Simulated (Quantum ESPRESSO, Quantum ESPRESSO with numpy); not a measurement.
**CaS (Oldhamite): deformation potentials from strained cells**

Wanted: volume and shear deformation potentials of CaS (Oldhamite), with elastic constants from the same runs.

Calculated with Quantum ESPRESSO 7.5; DFT LDA, scalar-relativistic, plane waves, PseudoDojo norm-conserving pseudopotentials.

Report form: the programs' logs are mostly left out.

The database entry behind the starting cell differs from later determinations by our own check (0.1 to 0.3 % short, probably kX units), so it need not match the best structure at ambient conditions.

## 1. The structure

The structure is cubic, space group Fm-3m (No. 225). Conventional cell: a = 5.686 Å, b = 5.686 Å, c = 5.686 Å, α = 90.00°, β = 90.00°, γ = 90.00°. Ca has 6 S at 2.84 Å nearest. Nearest to S lie 6 Ca at 2.84 Å. Farther neighbours and most contacts between anions are not listed.

As a file:

```cif
data_structure
_symmetry_space_group_name_H-M 'P 1'
_symmetry_Int_Tables_number 1
_cell_length_a 4.0206
_cell_length_b 4.0206
_cell_length_c 4.0206
_cell_angle_alpha 60.000
_cell_angle_beta 60.000
_cell_angle_gamma 60.000
_cell_volume 45.96
loop_
_atom_site_label
_atom_site_type_symbol
_atom_site_fract_x
_atom_site_fract_y
_atom_site_fract_z
_atom_site_occupancy
Ca1 Ca 0.00000 0.00000 0.00000 1
S2 S 0.50000 0.50000 0.50000 1
```

## 2. Ground state

The self-consistent density of the unstrained cell, on which its band runs build.

scf.in reads:

```
&CONTROL
  calculation = 'scf'
  prefix      = 'x'
  outdir      = './tmp'
  pseudo_dir  = './pseudo'
  tprnfor     = .true.
  tstress     = .true.
/
&SYSTEM
  ibrav       = 0
  nat         = 2
  ntyp        = 2
  ecutwfc     = 72.0
  occupations = 'fixed'
  nbnd        = 10
/
&ELECTRONS
  conv_thr         = 1.0d-12
  mixing_beta      = 0.7
  electron_maxstep = 100
/
ATOMIC_SPECIES
 Ca     40.0780  Ca.upf
 S      32.0600  S.upf
CELL_PARAMETERS angstrom
     0.000000000    2.843000000    2.843000000
     2.843000000    0.000000000    2.843000000
     2.843000000    2.843000000    0.000000000
ATOMIC_POSITIONS crystal
 Ca     0.000000000   0.000000000   0.000000000
 S      0.500000000   0.500000000   0.500000000
K_POINTS automatic
 8 8 8 0 0 0
```

Started as:

```sh
> OMP_NUM_THREADS=1 mpirun -n 4 pw.x -nk 4 -in scf.in > scf.out
```

Elapsed: 5.5 s, on 4 MPI ranks of Intel Xeon 6975P-C (Granite Rapids), shared host; peak memory 0.08 GiB.

This step gave:

| Property | Result |
| --- | --- |
| free energy | -1357.8106 eV |
| energy per atom | -678.9053 eV |
| volume per atom | 22.98 Å³ |
| pressure | -3.894 GPa |
| gap on the ground-state mesh | 2.142 eV |

At this level the gap is 2.14 eV on the k-mesh of the self-consistent run, which can miss the band edges.

## 3. Effective masses

The curvature is taken from levels at small steps around each extremum, in 13 directions and at two step lengths.

bands.in reads:

```
&CONTROL
  verbosity = 'high'
  calculation = 'bands'
  prefix      = 'x'
  outdir      = './tmp'
  pseudo_dir  = './pseudo'
/
&SYSTEM
  nbnd = 16
  ibrav       = 0
  nat         = 2
  ntyp        = 2
  ecutwfc     = 72.0
  occupations = 'fixed'
/
&ELECTRONS
  diago_full_acc = .true.
  diago_thr_init = 1.0d-9
  conv_thr         = 1.0d-12
  mixing_beta      = 0.7
  electron_maxstep = 100
/
ATOMIC_SPECIES
 Ca     40.0780  Ca.upf
 S      32.0600  S.upf
CELL_PARAMETERS angstrom
     0.000000000    2.843000000    2.843000000
     2.843000000    0.000000000    2.843000000
     2.843000000    2.843000000    0.000000000
ATOMIC_POSITIONS crystal
 Ca     0.000000000   0.000000000   0.000000000
 S      0.500000000   0.500000000   0.500000000
K_POINTS crystal
 106
   0.000000000 -0.500000000 -0.500000000 1
   0.000000000 -0.481900900 -0.481900900 1
   0.018099100 -0.500000000 -0.481900900 1
   0.018099100 -0.481900900 -0.500000000 1
   0.012797996 -0.487202004 -0.474404007 1
  -0.012797996 -0.487202004 -0.500000000 1
   0.012797996 -0.474404007 -0.487202004 1
  -0.012797996 -0.500000000 -0.487202004 1
      [... 98 more points cut here ...]
```

Started as:

```sh
> OMP_NUM_THREADS=1 mpirun -n 4 pw.x -nk 4 -in bands.in > bands.out
```

It took 12 s on 4 MPI ranks; peak memory 0.09 GiB.

This step gave:

- gap: 2.142 eV
- least direct gap at the extrema: 2.966 eV

Principal masses from central differences at 0.008 and 0.03 1/Å; none where several bands meet, where no mass tensor could be fitted or where the gap at the point is too small for a parabola; 0.04 and 0.08 1/Å away from Γ, extrapolated to zero step, since the plane-wave count jumps with k. Band extrema:

```csv
band,point,k1,k2,k3,valleys in the zone,degeneracy,E - E_VBM (eV),direct gap there (eV),m1 (m_e),m2 (m_e),m3 (m_e),DOS mass of one valley (m_e),conductivity mass (m_e),non-parabolicity (1/eV)
conduction,X,0,-0.5,-0.5,3,1,2.142,2.966,0.299,0.299,1.42,0.503,0.406,-
valence,Γ,0,0,0,1,3,0,3.903,-,-,-,-,-,-
```

The refined gap is 2.142 eV, within a few meV of the value on the ground-state mesh. The valence top is threefold here, which spin–orbit coupling would split.

## 4. Ground state of the strained cell: uniform, +1 %

Uniform scaling of the cell gives the volume potentials and the stiffness against it.

The cell differs from the one that the last finished run ended in (a 4.021 → 4.061 Å, b 4.021 → 4.061 Å, c 4.021 → 4.061 Å).

scf.in, as its differences from that of step 2:

```diff
@@ -17,3 +17,3 @@
 &ELECTRONS
-  conv_thr         = 1.0d-12
+  conv_thr         = 1.0d-10
   mixing_beta      = 0.7
@@ -25,5 +25,5 @@
 CELL_PARAMETERS angstrom
-     0.000000000    2.843000000    2.843000000
-     2.843000000    0.000000000    2.843000000
-     2.843000000    2.843000000    0.000000000
+     0.000000000    2.871430000    2.871430000
+     2.871430000    0.000000000    2.871430000
+     2.871430000    2.871430000    0.000000000
 ATOMIC_POSITIONS crystal
@@ -32,2 +32,2 @@
 K_POINTS automatic
- 8 8 8 0 0 0
+ 6 6 6 0 0 0
```

Started as:

```sh
> OMP_NUM_THREADS=1 mpirun -n 4 pw.x -nk 4 -in scf.in > scf.out
```

Elapsed: 2.9 s, on 4 MPI ranks; peak memory 0.36 GiB; 11 s of CPU time.

The run ends at a pressure of -5.30 GPa.

## 5. Strained cell: uniform, +1 %

The levels at the band extrema in this cell.

bands.in reads:

```
&CONTROL
  verbosity = 'high'
  calculation = 'bands'
  prefix      = 'x'
  outdir      = './tmp'
  pseudo_dir  = './pseudo'
/
&SYSTEM
  nbnd = 16
  ibrav       = 0
  nat         = 2
  ntyp        = 2
  ecutwfc     = 72.0
  occupations = 'fixed'
/
&ELECTRONS
  diago_full_acc = .true.
  diago_thr_init = 1.0d-9
  conv_thr         = 1.0d-10
  mixing_beta      = 0.7
  electron_maxstep = 100
/
ATOMIC_SPECIES
 Ca     40.0780  Ca.upf
 S      32.0600  S.upf
CELL_PARAMETERS angstrom
     0.000000000    2.871430000    2.871430000
     2.871430000    0.000000000    2.871430000
     2.871430000    2.871430000    0.000000000
ATOMIC_POSITIONS crystal
 Ca     0.000000000   0.000000000   0.000000000
 S      0.500000000   0.500000000   0.500000000
K_POINTS crystal
 4
   0.000000000  0.500000000  0.500000000 1
   0.500000000  0.000000000  0.500000000 1
   0.500000000  0.500000000  0.000000000 1
   0.000000000  0.000000000  0.000000000 1
```

Started as:

```sh
> OMP_NUM_THREADS=1 mpirun -n 4 pw.x -nk 4 -in bands.in > bands.out
```

Elapsed: 1.3 s, on 4 MPI ranks; peak memory 0.36 GiB.

From the highest filled level of the list; bands 1 to 8 are filled. Levels at the listed points:

```csv
k1,k2,k3,band 6 (eV),band 7 (eV),band 8 (eV),band 9 (eV),band 10 (eV),band 11 (eV)
0,0.5,0.5,-2.268,-0.8033,-0.8033,2.208,5.407,5.627
0.5,0,0.5,-2.268,-0.8033,-0.8033,2.208,5.407,5.627
0.5,0.5,0,-2.268,-0.8033,-0.8033,2.208,5.407,5.627
0,0,0,0,0,0,3.718,3.969,3.969
```

## 6. Ground state of the strained cell: uniform, -1 %

The opposite sign, so that central differences cancel the even orders.

The cell differs from the one that the last finished run ended in (a 4.061 → 3.980 Å, b 4.061 → 3.980 Å, c 4.061 → 3.980 Å).

scf.in, as its differences from that of step 4:

```diff
@@ -25,5 +25,5 @@
 CELL_PARAMETERS angstrom
-     0.000000000    2.871430000    2.871430000
-     2.871430000    0.000000000    2.871430000
-     2.871430000    2.871430000    0.000000000
+     0.000000000    2.814570000    2.814570000
+     2.814570000    0.000000000    2.814570000
+     2.814570000    2.814570000    0.000000000
 ATOMIC_POSITIONS crystal
```

Started as:

```sh
> OMP_NUM_THREADS=1 mpirun -n 4 pw.x -nk 4 -in scf.in > scf.out
```

Elapsed: 3 s, on 4 MPI ranks; peak memory 0.36 GiB.

The run ends at a pressure of -2.25 GPa.

## 7. Strained cell: uniform, -1 %

bands.in, as its differences from that of step 5:

```diff
@@ -26,5 +26,5 @@
 CELL_PARAMETERS angstrom
-     0.000000000    2.871430000    2.871430000
-     2.871430000    0.000000000    2.871430000
-     2.871430000    2.871430000    0.000000000
+     0.000000000    2.814570000    2.814570000
+     2.814570000    0.000000000    2.814570000
+     2.814570000    2.814570000    0.000000000
 ATOMIC_POSITIONS crystal
```

Started as:

```sh
> OMP_NUM_THREADS=1 mpirun -n 4 pw.x -nk 4 -in bands.in > bands.out
```

The job ended after 1.3 s (4 MPI ranks; peak memory 0.36 GiB).

From the highest filled level of the list; bands 1 to 8 are filled. Levels at the listed points:

```csv
k1,k2,k3,band 6 (eV),band 7 (eV),band 8 (eV),band 9 (eV),band 10 (eV),band 11 (eV)
0,0.5,0.5,-2.389,-0.8448,-0.8448,2.068,5.519,5.931
0.5,0,0.5,-2.389,-0.8448,-0.8448,2.068,5.519,5.931
0.5,0.5,0,-2.389,-0.8448,-0.8448,2.068,5.519,5.931
0,0,0,0,0,0,3.955,3.955,3.955
```

## 8. Ground state of the strained cell: along z, +1 %

A stretch along z lowers the symmetry: it can split degenerate edges and shift valleys on the z axis against those on x and y.

The cell differs from the one that the last finished run ended in (a 3.980 → 4.041 Å, b 3.980 → 4.041 Å, c 3.980 → 4.021 Å, γ 60.0 → 59.7°).

scf.in, as its differences from that of step 6:

```diff
@@ -25,5 +25,5 @@
 CELL_PARAMETERS angstrom
-     0.000000000    2.814570000    2.814570000
-     2.814570000    0.000000000    2.814570000
-     2.814570000    2.814570000    0.000000000
+     0.000000000    2.843000000    2.871430000
+     2.843000000    0.000000000    2.871430000
+     2.843000000    2.843000000    0.000000000
 ATOMIC_POSITIONS crystal
```

Started as:

```sh
> OMP_NUM_THREADS=1 mpirun -n 4 pw.x -nk 4 -in scf.in > scf.out
```

Elapsed: 5 s, on 4 MPI ranks; peak memory 0.36 GiB.

The run ends at a pressure of -4.37 GPa.

## 9. Strained cell: along z, +1 %

bands.in, as its differences from that of step 7:

```diff
@@ -26,5 +26,5 @@
 CELL_PARAMETERS angstrom
-     0.000000000    2.814570000    2.814570000
-     2.814570000    0.000000000    2.814570000
-     2.814570000    2.814570000    0.000000000
+     0.000000000    2.843000000    2.871430000
+     2.843000000    0.000000000    2.871430000
+     2.843000000    2.843000000    0.000000000
 ATOMIC_POSITIONS crystal
```

Started as:

```sh
> OMP_NUM_THREADS=1 mpirun -n 4 pw.x -nk 4 -in bands.in > bands.out
```

Elapsed: 1.3 s, on 4 MPI ranks; peak memory 0.36 GiB; 4.5 s of CPU time.

From the highest filled level of the list; bands 1 to 8 are filled. Levels at the listed points:

| k1 | k2 | k3 | band 6 (eV) | band 7 (eV) | band 8 (eV) | band 9 (eV) | band 10 (eV) | band 11 (eV) |
| --- | --- | --- | --- | --- | --- | --- | --- | --- |
| 0 | 0.5 | 0.5 | -2.299 | -0.8384 | -0.8223 | 2.16 | 5.446 | 5.726 |
| 0.5 | 0 | 0.5 | -2.299 | -0.8384 | -0.8223 | 2.16 | 5.446 | 5.726 |
| 0.5 | 0.5 | 0 | -2.333 | -0.7972 | -0.7972 | 2.165 | 5.427 | 5.738 |
| 0 | 0 | 0 | -0.0068 | 0 | 0 | 3.83 | 3.917 | 3.988 |

## 10. Ground state of the strained cell: along z, -1 %

The cell differs from the one that the last finished run ended in (a 4.041 → 4.001 Å, b 4.041 → 4.001 Å, α 60.2 → 59.8°, β 60.2 → 59.8°, γ 59.7 → 60.3°).

scf.in, as its differences from that of step 8:

```diff
@@ -25,4 +25,4 @@
 CELL_PARAMETERS angstrom
-     0.000000000    2.843000000    2.871430000
-     2.843000000    0.000000000    2.871430000
+     0.000000000    2.843000000    2.814570000
+     2.843000000    0.000000000    2.814570000
      2.843000000    2.843000000    0.000000000
```

Started as:

```sh
> OMP_NUM_THREADS=1 mpirun -n 4 pw.x -nk 4 -in scf.in > scf.out
```

Run time: 4.5 s. Hardware: 4 MPI ranks; peak memory 0.36 GiB; 17 s of CPU time.

The run ends at a pressure of -3.35 GPa.

## 11. Strained cell: along z, -1 %

bands.in, as its differences from that of step 9:

```diff
@@ -26,4 +26,4 @@
 CELL_PARAMETERS angstrom
-     0.000000000    2.843000000    2.871430000
-     2.843000000    0.000000000    2.871430000
+     0.000000000    2.843000000    2.814570000
+     2.843000000    0.000000000    2.814570000
      2.843000000    2.843000000    0.000000000
```

Started as:

```sh
> OMP_NUM_THREADS=1 mpirun -n 4 pw.x -nk 4 -in bands.in > bands.out
```

Elapsed: 1.4 s, on 4 MPI ranks; peak memory 0.36 GiB; 4.8 s of CPU time.

From the highest filled level of the list; bands 1 to 8 are filled. Levels at the listed points:

```
 k1   k2   k3  band 6 (eV)  band 7 (eV)  band 8 (eV)  band 9 (eV)  band 10 (eV)  band 11 (eV)
  0  0.5  0.5       -2.367      -0.8318       -0.818        2.114         5.463         5.835
0.5    0  0.5       -2.367      -0.8318       -0.818        2.114         5.463         5.835
0.5  0.5    0       -2.329        -0.86        -0.86        2.107         5.496         5.811
  0    0    0      -0.0087      -0.0087            0        3.932         3.932          3.95
```

## 12. Ground state of the strained cell: shear along [111], +1 %

A shear along [111] gives the trigonal potential and C44.

The cell differs from the one that the last finished run ended in (a 4.001 → 4.061 Å, b 4.001 → 4.061 Å, c 4.021 → 4.061 Å, α 59.8 → 58.7°, β 59.8 → 58.7°, γ 60.3 → 58.7°).

scf.in, as its differences from that of step 10:

```diff
@@ -25,5 +25,5 @@
 CELL_PARAMETERS angstrom
-     0.000000000    2.843000000    2.814570000
-     2.843000000    0.000000000    2.814570000
-     2.843000000    2.843000000    0.000000000
+     0.056860000    2.871430000    2.871430000
+     2.871430000    0.056860000    2.871430000
+     2.871430000    2.871430000    0.056860000
 ATOMIC_POSITIONS crystal
```

Started as:

```sh
> OMP_NUM_THREADS=1 mpirun -n 4 pw.x -nk 4 -in scf.in > scf.out
```

The job ended after 4.7 s (4 MPI ranks; peak memory 0.36 GiB).

The run ends at a pressure of -3.88 GPa.

## 13. Strained cell: shear along [111], +1 %

bands.in, as its differences from that of step 11:

```diff
@@ -26,5 +26,5 @@
 CELL_PARAMETERS angstrom
-     0.000000000    2.843000000    2.814570000
-     2.843000000    0.000000000    2.814570000
-     2.843000000    2.843000000    0.000000000
+     0.056860000    2.871430000    2.871430000
+     2.871430000    0.056860000    2.871430000
+     2.871430000    2.871430000    0.056860000
 ATOMIC_POSITIONS crystal
```

Started as:

```sh
> OMP_NUM_THREADS=1 mpirun -n 4 pw.x -nk 4 -in bands.in > bands.out
```

Run time: 1.3 s. Hardware: 4 MPI ranks; peak memory 0.36 GiB; 4.6 s of CPU time.

From the highest filled level of the list; bands 1 to 8 are filled. Levels at the listed points:

```
 k1   k2   k3  band 6 (eV)  band 7 (eV)  band 8 (eV)  band 9 (eV)  band 10 (eV)  band 11 (eV)
  0  0.5  0.5       -2.385       -0.951       -0.804        2.083         5.404         5.702
0.5    0  0.5       -2.385       -0.951       -0.804        2.083         5.404         5.702
0.5  0.5    0       -2.385       -0.951       -0.804        2.083         5.404         5.702
  0    0    0      -0.1592            0            0        3.644         3.959         3.982
```

## 14. Ground state of the strained cell: shear along [111], -1 %

The cell differs from the one that the last finished run ended in (a 4.061 → 3.981 Å, b 4.061 → 3.981 Å, c 4.061 → 3.981 Å, α 58.7 → 61.3°, β 58.7 → 61.3°, γ 58.7 → 61.3°).

scf.in, as its differences from that of step 12:

```diff
@@ -25,5 +25,5 @@
 CELL_PARAMETERS angstrom
-     0.056860000    2.871430000    2.871430000
-     2.871430000    0.056860000    2.871430000
-     2.871430000    2.871430000    0.056860000
+    -0.056860000    2.814570000    2.814570000
+     2.814570000   -0.056860000    2.814570000
+     2.814570000    2.814570000   -0.056860000
 ATOMIC_POSITIONS crystal
```

Started as:

```sh
> OMP_NUM_THREADS=1 mpirun -n 4 pw.x -nk 4 -in scf.in > scf.out
```

Elapsed: 5 s, on 4 MPI ranks; peak memory 0.36 GiB; 19 s of CPU time.

The run ends at a pressure of -3.88 GPa.

## 15. Strained cell: shear along [111], -1 %

bands.in, as its differences from that of step 13:

```diff
@@ -26,5 +26,5 @@
 CELL_PARAMETERS angstrom
-     0.056860000    2.871430000    2.871430000
-     2.871430000    0.056860000    2.871430000
-     2.871430000    2.871430000    0.056860000
+    -0.056860000    2.814570000    2.814570000
+     2.814570000   -0.056860000    2.814570000
+     2.814570000    2.814570000   -0.056860000
 ATOMIC_POSITIONS crystal
```

Started as:

```sh
> OMP_NUM_THREADS=1 mpirun -n 4 pw.x -nk 4 -in bands.in > bands.out
```

Wall time 1.4 s (4 MPI ranks); peak memory 0.36 GiB.

From the highest filled level of the list; bands 1 to 8 are filled. Levels at the listed points:

```csv
k1,k2,k3,band 6 (eV),band 7 (eV),band 8 (eV),band 9 (eV),band 10 (eV),band 11 (eV)
0,0.5,0.5,-2.431,-0.9992,-0.8483,2.037,5.358,5.654
0.5,0,0.5,-2.431,-0.9992,-0.8483,2.037,5.358,5.654
0.5,0.5,0,-2.431,-0.9992,-0.8483,2.037,5.358,5.654
0,0,0,-0.149,-0.149,0,3.729,3.779,3.779
```

## 16. Deformation potentials

Levels of different cells share no zero. Differences between bands need none; single edges are taken against the potential at the nuclei and a deep semicore band.

This step: DFT LDA, scalar-relativistic, plane waves, PseudoDojo norm-conserving pseudopotentials (Quantum ESPRESSO with numpy post-processing).

Numbers from this step:

| Property | Result |
| --- | --- |
| bulk modulus | 51 GPa |
| conduction volume potential | 5.724 eV, from the deepest semicore band |
| valence volume potential | 3.395 eV, from the deepest semicore band |
| C11 | 113.5 GPa |
| C12 | 19.7 GPa |
| C44 | 34.7 GPa |
| shear deformation potential b | -0.257 eV (Bir-Pikus, valence band at Γ) |
| shear deformation potential d | -2.966 eV (Bir-Pikus, valence band at Γ) |
| Ξu of the X valleys | 0.603 eV, Herring-Vogt Xi_u of that conduction valley |
| effective acoustic potentials | 5.74, 4.82 eV, electrons and holes, as the scattering model takes them: the volume part, with a shear part where a uniaxial potential or b and d were obtained; below cubic symmetry the r.m.s. over the strain directions that were run, each counted once |
| volume deformation potential of the gap | 2.329 eV, dE_gap/dlnV |
| pressure coefficient of the gap | -45.7 meV/GPa |

Central differences at +-0.01; hydro per unit volume strain; trig: xy = yz = xz; mean over a degenerate set; potential at the nuclei: smooth potential under a Gaussian of 0.2 Å, mean over atoms; neither reference gives absolute potentials. Deformation, by row:

```csv
strain,band,point,kx (Å⁻¹),ky (Å⁻¹),kz (Å⁻¹),"dE/d(strain), from the electrostatic potential at the nuclei (eV)",the same from the deepest semicore band (eV),lowest branch less the mean (eV),highest branch less the mean (eV)
hydro,conduction,X,-1.105,0,0,4.256,5.724,-,-
hydro,valence,Γ,0,0,0,1.927,3.395,0,0
zz,conduction,X,-1.105,0,0,4.058,5.524,-,-
zz,conduction,X,0,0,-1.105,4.661,6.127,-,-
zz,valence,Γ,0,0,0,1.93,3.396,-0.515,0.257
trig,conduction,X,-1.105,0,0,-0.018,-0.016,-,-
trig,valence,Γ,0,0,0,0.005,0.008,-10.27,5.137
```

One per cent more volume, by uniform scaling, moves the gap of 2.14 eV by +23 meV.

## 17. Outcome

```json
{
  "bulk modulus": "51 GPa",
  "conduction volume potential": "5.724 eV, from the deepest semicore band",
  "valence volume potential": "3.395 eV, from the deepest semicore band",
  "C11": "113.5 GPa",
  "C12": "19.7 GPa",
  "C44": "34.7 GPa",
  "shear deformation potential b": "-0.257 eV (Bir-Pikus, valence band at Γ)",
  "shear deformation potential d": "-2.966 eV (Bir-Pikus, valence band at Γ)",
  "Ξu of the X valleys": "0.603 eV, Herring-Vogt Xi_u of that conduction valley",
  "effective acoustic potentials": "5.74, 4.82 eV, electrons and holes, as the scattering model takes them: the volume part, with a shear part where a uniaxial potential or b and d were obtained; below cubic symmetry the r.m.s. over the strain directions that were run, each counted once",
  "volume deformation potential of the gap": "2.329 eV, dE_gap/dlnV",
  "pressure coefficient of the gap": "-45.7 meV/GPa"
}
```

What this shows: The gap changes by 2.33 eV per unit of uniform volume strain, and by -46 meV per GPa of hydrostatic pressure. Uniform shrinking of the cell narrows the gap. Differences between bands need no reference. Shifts of a single edge depend on the reference, and neither one used here is absolute. Without spin–orbit coupling the valence top is threefold; the coupling would split off one band and change the heavy-hole masses.

[Launcher and loader lines and one remark on files are left out of these logs.]

[Logs are printed without paths, hosts, clocks, repeated set-up lines and the standing remarks that a program may print on its own settings, such as how far it seeks lower states.]

[Hosts, paths, dates, database ids (printed as entryN), source tags and the programs' standing remarks are cut or masked in the printed files.]
